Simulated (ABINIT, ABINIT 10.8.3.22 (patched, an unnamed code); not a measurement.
**BAs (F-43m): G0W0 on several meshes in ABINIT**

Aim: the GW shift of BAs (F-43m) against the k mesh.

Method: LDA and many-body steps on it, plane waves, in ABINIT 10.8.3.22 (patched build).

## (1) The starting structure

It takes space group F-43m (No. 216, cubic). Conventional cell: a = 4.777 Å, b = 4.777 Å, c = 4.777 Å, α = 90.00°, β = 90.00°, γ = 90.00°. B has 4 As at 2.07 Å nearest. Nearest to As lie 4 B at 2.07 Å. Farther neighbours are not listed.

The cell and positions come from the Crystallography Open Database and are kept as given unless a step says otherwise.

## (2) Empty states on the mesh, 4×4×4 mesh, 98 bands

This step: ABINIT 10.8.3.22 (patched build); DFT, LDA, plane waves, norm-conserving pseudopotentials.

The sums over transitions need many empty states on a uniform mesh; this step solves for them.

Contents of run.abi:

```
acell 3*1.0 Angstrom
rprim 
  -0.000000000000 2.388500000000 2.388500000000
  2.388500000000 -0.000000000000 2.388500000000
  2.388500000000 2.388500000000 -0.000000000000
ntypat 2
znucl 5 33
natom 2
typat 1 2
xred 
  0.000000000000 0.000000000000 0.000000000000
  0.250000000000 0.250000000000 0.250000000000
pp_dirpath "pseudos"
pseudos "B.upf, As.upf"
ecut 34
ngkpt 4 4 4
nshiftk 1
shiftk 0 0 0
kptopt 1
chksymbreak 0
iscf -2
irdden 1
istwfk *1
nband 98
nbdbuf 8
tolwfr 1e-09
nstep 60
prtvol 0
indata_prefix "in"
outdata_prefix "out"
tmpdata_prefix "tmp"
```

On the command line:

```console
> abinit run.abi > log
```

Numbers of over 12 decimals in the logs are rounded to 6 here.

What it wrote:

```text
.Version 10.8.3.22 of ABINIT. v10.8.2 released Aug 2026.

 Symmetries : space group F-4 3 m (#216); Bravais cF (face-center cubic)
[... echo of the input left out ...]
== DATASET  1 ==================================================================
-   mpi_nproc: 1, omp_nthreads: -1 (-1 if OMP is not activated)

--- !DatasetInfo
iteration_state: {dtset: 1, }
dimensions: {natom: 2, nkpt: 8, mband: 98, nsppol: 1, nspinor: 1, nspden: 1, mpw: 1807, }
cutoff_energies: {ecut:  34.0, pawecutdg:  -1.0, }
[...]
4.11898    4.22843    4.22843    4.22843    4.27854    4.27854    4.28509    4.28509
   4.28509    4.29212    4.36360    4.36360    4.36360    4.51237    4.51349    4.51401
   4.51451    4.51985
 prteigrs : prtvol=0 or 1, do not print more k-points.

== END DATASET(S) ==============================================================
================================================================================

 -outvars: echo values of variables after computation  --------
            nband          98
             nkpt           8
          spgroup         216
 [... the other variables as echoed above ...]

 Calculation completed.
```

The job ended after 33 s (1 MPI rank of Arm Neoverse V1, shared host; peak memory 0.08 GiB).

Numbers from this step:

```yaml
gap: 1.352 eV
k_of_the_valence_top: 0, 0, 0
k_of_the_conduction_bottom: 0.5, 0.5, 0
least_direct_gap: 3.265 eV
k_points_computed: 8
lowest_point_of_the_top_converged_band_above_the_valence_top: 104.1148 eV
```

On this mesh the gap is 1.352 eV.

The density comes from a self-consistent run that is not shown.

## (3) Screening, 4×4×4 mesh, 42 bands, screening to 141.5 eV

The RPA dielectric matrix is built and inverted for each q.

This step: RPA screening on LDA, plane waves, norm-conserving pseudopotentials.

Changes to run.abi since step 2:

```diff
@@ -20,10 +20,11 @@
 chksymbreak 0
-iscf -2
-irdden 1
 istwfk *1
-nband 98
-nbdbuf 8
-tolwfr 1e-09
-nstep 60
-prtvol 0
+occopt 1
+irdwfk 1
+optdriver 3
+nband 42
+ecuteps 5.2
+inclvkb 2
+awtr 1
+symchi 1
 indata_prefix "in"
```

On the command line:

```console
> abinit run.abi > log
```

What it wrote:

```text
.Version 10.8.3.22 of ABINIT. v10.8.2 released Aug 2026.

 Symmetries : space group F-4 3 m (#216); Bravais cF (face-center cubic)
[... echo of the input left out ...]
== DATASET  1 ==================================================================
-   mpi_nproc: 1, omp_nthreads: -1 (-1 if OMP is not activated)

--- !DatasetInfo
iteration_state: {dtset: 1, }
dimensions: {natom: 2, nkpt: 8, mband: 42, nsppol: 1, nspinor: 1, nspden: 1, mpw: 1807, }
cutoff_energies: {ecut:  34.0, pawecutdg:  -1.0, }
electrons: {nelect:   1.80000000E+01, charge:   0.00000000E+00, occopt:   1.00000000E+00, tsmear:   1.00000000E-02, }

 SCREENING: Calculation of the susceptibility and dielectric matrices

 Based on a program developped by R.W. Godby, V. Olevano, G. Onida, and L. Reining.
 Incorporated in ABINIT by V. Olevano, G.-M. Rignanese, and M. Torrent.
.Using double precision arithmetic ; gwpc =  8

[... cell and pseudopotentials left out ...]
--------------------------------------------------------------------------------

 ==== K-mesh for the wavefunctions ====
 Number of points in the irreducible wedge :     8
[... list of points left out ...]
 Together with 24 symmetry operations and time-reversal symmetry
 yields    64 points in the full Brillouin Zone.

 ==== Q-mesh for the screening function ====
 Number of points in the irreducible wedge :     8
[... list of points left out ...]
 Together with 24 symmetry operations and time-reversal symmetry
 yields    64 points in the full Brillouin Zone.

 setmesh: FFT mesh size selected  =    24x   24x   24
          total number of points  =        13824

 vcoul_init : cutoff-mode = AUXILIARY_FUNCTION
 q-points for optical limit:   1
     1)      0.000010    0.000020    0.000030

- screening: taking advantage of time-reversal symmetry
- Maximum band index for partially occupied states nbvw = 9
- Remaining bands to be divided among processors   nbcw = 33
- Number of bands treated by each node ~33

 Number of electrons calculated from density =   18.0000; Expected =   18.0000
 average of density, n =  0.097875
 r_s =    1.3461
 omega_plasma =   30.1780 [eV]

 calculating chi0 at frequencies [eV] :
  1    0.000000E+00    0.000000E+00
  2    0.000000E+00    3.017802E+01

--------------------------------------------------------------------------------
  q-point number  1        q = ( 0.000000, 0.000000, 0.000000) [r.l.u.]
--------------------------------------------------------------------------------
[... chi0 elements left out ...]
 For q-point:  0.000010 0.000020 0.000030
  dielectric constant =  14.1009
  dielectric constant without local fields =  15.4648

  Average fulfillment of the sum rule on Im[epsilon] for q-point    1 :     44.42  [%]
[... wings left out ...]
  q-point number  2        q = ( 0.250000, 0.000000, 0.000000) [r.l.u.]
--------------------------------------------------------------------------------
[... chi0 elements left out ...]
  Average fulfillment of the sum rule on Im[epsilon] for q-point    2 :     57.71  [%]

 [... 6 further q-points ...]
```

Elapsed: 12 s, on 1 MPI rank; peak memory 0.14 GiB.

This step gave:

| Property | Result |
| --- | --- |
| ε∞ with local fields, on this mesh, along the program's q direction | 14.10 |
| the same without local fields | 15.46 |
| plasma frequency | 30.18 eV |
| plane waves in the screening matrix | 113 |

Local fields lower ε∞ by 9 %. On a Γ-centred mesh this coarse the value itself is usually too large, while a short band sum pulls it down.

## (4) 4×4×4

The self-energy is evaluated for the states that the input lists, and the levels follow from it, in one-shot runs by the linearised quasiparticle equation.

This step: G0W0 on LDA, plane waves, norm-conserving pseudopotentials.

Changes to run.abi since step 3:

```diff
@@ -23,8 +23,17 @@
 irdwfk 1
-optdriver 3
+optdriver 4
 nband 42
+gwcalctyp 0
+ecutsigx 34
+symsigma 1
+nkptgw 2
+kptgw 
+  0.0000000000 0.0000000000 0.0000000000
+  0.5000000000 0.5000000000 0.0000000000
+bdgw 
+  7 12
+  8 11
 ecuteps 5.2
-inclvkb 2
-awtr 1
-symchi 1
+irdscr 1
+ppmodel 1
 indata_prefix "in"
```

On the command line:

```console
> abinit run.abi > log
```

What it wrote:

```text
.Version 10.8.3.22 of ABINIT. v10.8.2 released Aug 2026.

 Symmetries : space group F-4 3 m (#216); Bravais cF (face-center cubic)
[... echo of the input left out ...]
== DATASET  1 ==================================================================
-   mpi_nproc: 1, omp_nthreads: -1 (-1 if OMP is not activated)

--- !DatasetInfo
iteration_state: {dtset: 1, }
dimensions: {natom: 2, nkpt: 8, mband: 42, nsppol: 1, nspinor: 1, nspden: 1, mpw: 1807, }
cutoff_energies: {ecut:  34.0, pawecutdg:  -1.0, }
electrons: {nelect:   1.80000000E+01, charge:   0.00000000E+00, occopt:   1.00000000E+00, tsmear:   1.00000000E-02, }

 SIGMA: Calculation of the GW corrections

 Based on a program developped by R.W. Godby, V. Olevano, G. Onida, and L. Reining.
 Incorporated in ABINIT by V. Olevano, G.-M. Rignanese, and M. Torrent.
.Using double precision arithmetic ; gwpc =  8

[... cell and pseudopotentials left out ...]
--------------------------------------------------------------------------------

 ==== K-mesh for the wavefunctions ====
 Number of points in the irreducible wedge :     8
[... list of points left out ...]
 Together with 24 symmetry operations and time-reversal symmetry
 yields    64 points in the full Brillouin Zone.

 ==== Q-mesh for screening function ====
 Number of points in the irreducible wedge :     8
[... list of points left out ...]
 Together with 24 symmetry operations and time-reversal symmetry
 yields    64 points in the full Brillouin Zone.

 vcoul_init : cutoff-mode = AUXILIARY_FUNCTION
 q-points for optical limit:   1
     1)      0.000010    0.000020    0.000030
 setmesh: FFT mesh size selected  =    36x   36x   36
          total number of points  =        46656

 Number of electrons calculated from density =   18.0000; Expected =   18.0000
 average of density, n =  0.097875
 r_s =    1.3461
 omega_plasma =   30.1780 [eV]

 === KS Band Gaps ===
  >>>> For spin  1
   Minimum direct gap =   3.2646 [eV], located at k-point      :   0.0000  0.0000  0.0000
   Fundamental gap    =   1.3515 [eV], Top of valence bands at :   0.0000  0.0000  0.0000
                                       Bottom of conduction at :   0.5000  0.5000  0.0000
 SIGMA fundamental parameters:
 PLASMON POLE MODEL  1
 number of plane-waves for SigmaX                 1807
 number of plane-waves for SigmaC and W            113
 number of plane-waves for wavefunctions          1807
 number of bands                                    42
 number of independent spin polarizations            1
 number of spinorial components                      1
 number of k-points in IBZ                           8
 number of q-points in IBZ                           8
 number of symmetry operations                      24
 number of k-points in BZ                           64
 number of q-points in BZ                           64
 number of frequencies for dSigma/dE                 9
 frequency step for dSigma/dE [eV]                0.25
 number of omega for Sigma on real axis              0
 max omega for Sigma on real axis  [eV]           0.00
 zcut for avoiding poles [eV]                     0.10

 EPSILON^-1 parameters (SCR file):
 dimension of the eps^-1 matrix on file            113
 dimension of the eps^-1 matrix used               113
 number of plane-waves for wavefunctions          1807
 number of bands                                    42
 number of q-points in IBZ                           8
 number of frequencies                               2
 number of real frequencies                          1
 number of imag frequencies                          1

 matrix elements of self-energy operator (all in [eV])

 Perturbative Calculation

--- !SelfEnergy_ee
iteration_state: {dtset: 1, }
kpoint     : [   0.000,    0.000,    0.000, ]
spin       : 1
KS_gap     :    3.265
QP_gap     :    4.110
Delta_QP_KS:    0.846
data: !SigmaeeData |
     Band     E0 <VxcDFT>   SigX SigC(E0)      Z dSigC/dE  Sig(E)    E-E0       E
        7   6.440 -13.886 -15.788   1.512   0.806  -0.241 -14.200  -0.315   6.126
        8   6.440 -13.886 -15.788   1.512   0.806  -0.241 -14.200  -0.315   6.126
        9   6.440 -13.886 -15.788   1.512   0.806  -0.241 -14.200  -0.315   6.126
       10   9.705 -12.825  -8.273  -3.896   0.809  -0.237 -12.294   0.531  10.236
       11   9.705 -12.825  -8.273  -3.896   0.809  -0.237 -12.294   0.531  10.236
       12   9.705 -12.825  -8.273  -3.896   0.809  -0.237 -12.294   0.531  10.236

--- !SelfEnergy_ee
iteration_state: {dtset: 1, }
kpoint     : [   0.500,    0.500,    0.000, ]
spin       : 1
KS_gap     :    5.421
QP_gap     :    6.662
Delta_QP_KS:    1.242
data: !SigmaeeData |
     Band     E0 <VxcDFT>   SigX SigC(E0)      Z dSigC/dE  Sig(E)    E-E0       E
        8   2.371 -12.908 -16.448   2.751   0.792  -0.263 -13.533  -0.625   1.746
        9   2.371 -12.908 -16.448   2.751   0.792  -0.263 -13.533  -0.625   1.746
       10   7.792 -11.361  -6.620  -3.989   0.820  -0.220 -10.744   0.617   8.408
       11   7.889 -11.104  -6.492  -3.963   0.817  -0.224 -10.574   0.529   8.419

== END DATASET(S) ==============================================================
================================================================================

 -outvars: echo values of variables after computation  --------
           etotal      0.0000000000E+00
            nband          42
             nkpt           8
          spgroup         216
 [... the other variables as echoed above ...]

 Calculation completed.
```

Wall time 5.3 s (1 MPI rank); peak memory 0.15 GiB.

Numbers from this step:

```
G0W0 gap on the points computed              : 2.282 eV
starting gap on the mesh                     : 1.352 eV
k of the valence top                         : 0, 0, 0
k of the conduction bottom                   : 0.5, 0.5, 0
Z at the valence top                         : 0.806
Z at the conduction bottom                   : 0.82
least direct G0W0 gap on the computed points : 4.11 eV
```

The gap on the mesh goes from 1.35 eV to 2.28 eV, a correction of +0.93 eV.

## (5) Empty states on the mesh, 6×6×6 mesh, 46 bands

This step: DFT, LDA, plane waves, norm-conserving pseudopotentials.

Changes to run.abi since step 4:

```diff
@@ -15,3 +15,3 @@
 ecut 34
-ngkpt 4 4 4
+ngkpt 6 6 6
 nshiftk 1
@@ -20,20 +20,10 @@
 chksymbreak 0
+iscf -2
+irdden 1
 istwfk *1
-occopt 1
-irdwfk 1
-optdriver 4
-nband 42
-gwcalctyp 0
-ecutsigx 34
-symsigma 1
-nkptgw 2
-kptgw 
-  0.0000000000 0.0000000000 0.0000000000
-  0.5000000000 0.5000000000 0.0000000000
-bdgw 
-  7 12
-  8 11
-ecuteps 5.2
-irdscr 1
-ppmodel 1
+nband 46
+nbdbuf 4
+tolwfr 1e-09
+nstep 60
+prtvol 0
 indata_prefix "in"
```

On the command line:

```console
> abinit run.abi > log
```

What it wrote:

```text
.Version 10.8.3.22 of ABINIT. v10.8.2 released Aug 2026.

 Symmetries : space group F-4 3 m (#216); Bravais cF (face-center cubic)
[... echo of the input left out ...]
== DATASET  1 ==================================================================
-   mpi_nproc: 1, omp_nthreads: -1 (-1 if OMP is not activated)

--- !DatasetInfo
iteration_state: {dtset: 1, }
dimensions: {natom: 2, nkpt: 16, mband: 46, nsppol: 1, nspinor: 1, nspden: 1, mpw: 1807, }
cutoff_energies: {ecut:  34.0, pawecutdg:  -1.0, }
[...]
1.59066    1.59066    1.62533    1.62533    1.62533    1.64722    1.64722    2.01431
   2.05885    2.05885    2.05885    2.23558    2.23558    2.23558    2.30225    2.33779
   2.33779    2.36246    2.36246    2.36246    2.36406    2.36406
 prteigrs : prtvol=0 or 1, do not print more k-points.

== END DATASET(S) ==============================================================
================================================================================

 -outvars: echo values of variables after computation  --------
            nband          46
             nkpt          16
          spgroup         216
 [... the other variables as echoed above ...]

 Calculation completed.
```

It took 27 s on 1 MPI rank; peak memory 0.07 GiB.

This step gave:

```yaml
gap: 1.245 eV
k_of_the_valence_top: 0, 0, 0
k_of_the_conduction_bottom: 0.3333, 0.3333, 0
least_direct_gap: 3.265 eV
k_points_computed: 16
lowest_point_of_the_top_converged_band_above_the_valence_top: 53.2464 eV
```

On this mesh the gap is 1.245 eV.

## (6) Screening, 6×6×6 mesh, 42 bands, screening to 141.5 eV

This step: RPA screening on LDA, plane waves, norm-conserving pseudopotentials.

Changes to run.abi since step 5:

```diff
@@ -20,10 +20,11 @@
 chksymbreak 0
-iscf -2
-irdden 1
 istwfk *1
-nband 46
-nbdbuf 4
-tolwfr 1e-09
-nstep 60
-prtvol 0
+occopt 1
+irdwfk 1
+optdriver 3
+nband 42
+ecuteps 5.2
+inclvkb 2
+awtr 1
+symchi 1
 indata_prefix "in"
```

On the command line:

```console
> abinit run.abi > log
```

What it wrote:

```text
.Version 10.8.3.22 of ABINIT. v10.8.2 released Aug 2026.

 Symmetries : space group F-4 3 m (#216); Bravais cF (face-center cubic)
[... echo of the input left out ...]
== DATASET  1 ==================================================================
-   mpi_nproc: 1, omp_nthreads: -1 (-1 if OMP is not activated)

--- !DatasetInfo
iteration_state: {dtset: 1, }
dimensions: {natom: 2, nkpt: 16, mband: 42, nsppol: 1, nspinor: 1, nspden: 1, mpw: 1807, }
cutoff_energies: {ecut:  34.0, pawecutdg:  -1.0, }
electrons: {nelect:   1.80000000E+01, charge:   0.00000000E+00, occopt:   1.00000000E+00, tsmear:   1.00000000E-02, }

 SCREENING: Calculation of the susceptibility and dielectric matrices

 Based on a program developped by R.W. Godby, V. Olevano, G. Onida, and L. Reining.
 Incorporated in ABINIT by V. Olevano, G.-M. Rignanese, and M. Torrent.
.Using double precision arithmetic ; gwpc =  8

[... cell and pseudopotentials left out ...]
--------------------------------------------------------------------------------

 ==== K-mesh for the wavefunctions ====
 Number of points in the irreducible wedge :    16
[... list of points left out ...]
 Together with 24 symmetry operations and time-reversal symmetry
 yields   216 points in the full Brillouin Zone.

 ==== Q-mesh for the screening function ====
 Number of points in the irreducible wedge :    16
[... list of points left out ...]
 Together with 24 symmetry operations and time-reversal symmetry
 yields   216 points in the full Brillouin Zone.

 setmesh: FFT mesh size selected  =    24x   24x   24
          total number of points  =        13824

 vcoul_init : cutoff-mode = AUXILIARY_FUNCTION
 q-points for optical limit:   1
     1)      0.000010    0.000020    0.000030

- screening: taking advantage of time-reversal symmetry
- Maximum band index for partially occupied states nbvw = 9
- Remaining bands to be divided among processors   nbcw = 33
- Number of bands treated by each node ~33

 Number of electrons calculated from density =   18.0000; Expected =   18.0000
 average of density, n =  0.097875
 r_s =    1.3461
 omega_plasma =   30.1780 [eV]

 calculating chi0 at frequencies [eV] :
  1    0.000000E+00    0.000000E+00
  2    0.000000E+00    3.017802E+01

--------------------------------------------------------------------------------
  q-point number  1        q = ( 0.000000, 0.000000, 0.000000) [r.l.u.]
--------------------------------------------------------------------------------
[... chi0 elements left out ...]
 For q-point:  0.000010 0.000020 0.000030
  dielectric constant =  10.5826
  dielectric constant without local fields =  11.6178

  Average fulfillment of the sum rule on Im[epsilon] for q-point    1 :     44.47  [%]
[... wings left out ...]
  q-point number  2        q = ( 0.166667, 0.000000, 0.000000) [r.l.u.]
--------------------------------------------------------------------------------
[... chi0 elements left out ...]
  Average fulfillment of the sum rule on Im[epsilon] for q-point    2 :     60.69  [%]

 [... 14 further q-points ...]
```

Wall time 77 s (1 MPI rank); peak memory 0.23 GiB.

This step gave:

* ε∞ with local fields, on this mesh, along the program's q direction: 10.58
* the same without local fields: 11.62
* plasma frequency: 30.18 eV
* plane waves in the screening matrix: 113

(Continued in part 2 of 2.)

[Paths, hosts, dates, memory and timing lines, banners, echoed tables and standing remarks are left out of the program output.]

[Logs are printed without paths, hosts, clocks, repeated set-up lines and the standing remarks that a program may print on its own settings, such as how far it seeks lower states.]

[Runs of the session that timed out or met a known fault of the program may be left out.]

[Hosts, paths, dates, database ids (printed as entryN), source tags and the programs' standing remarks are cut or masked in the printed files.]

[G0W0 gaps are taken among the corrected bands and points alone; a level outside them can change the order at an edge.]

[Where the unnamed code stands beside ABINIT at settings called matched, ABINIT's density can come from a denser mesh and the files from another edition; pairs whose starting gaps differed by over 0.03 eV were left out, so agreement reads better than it is.]
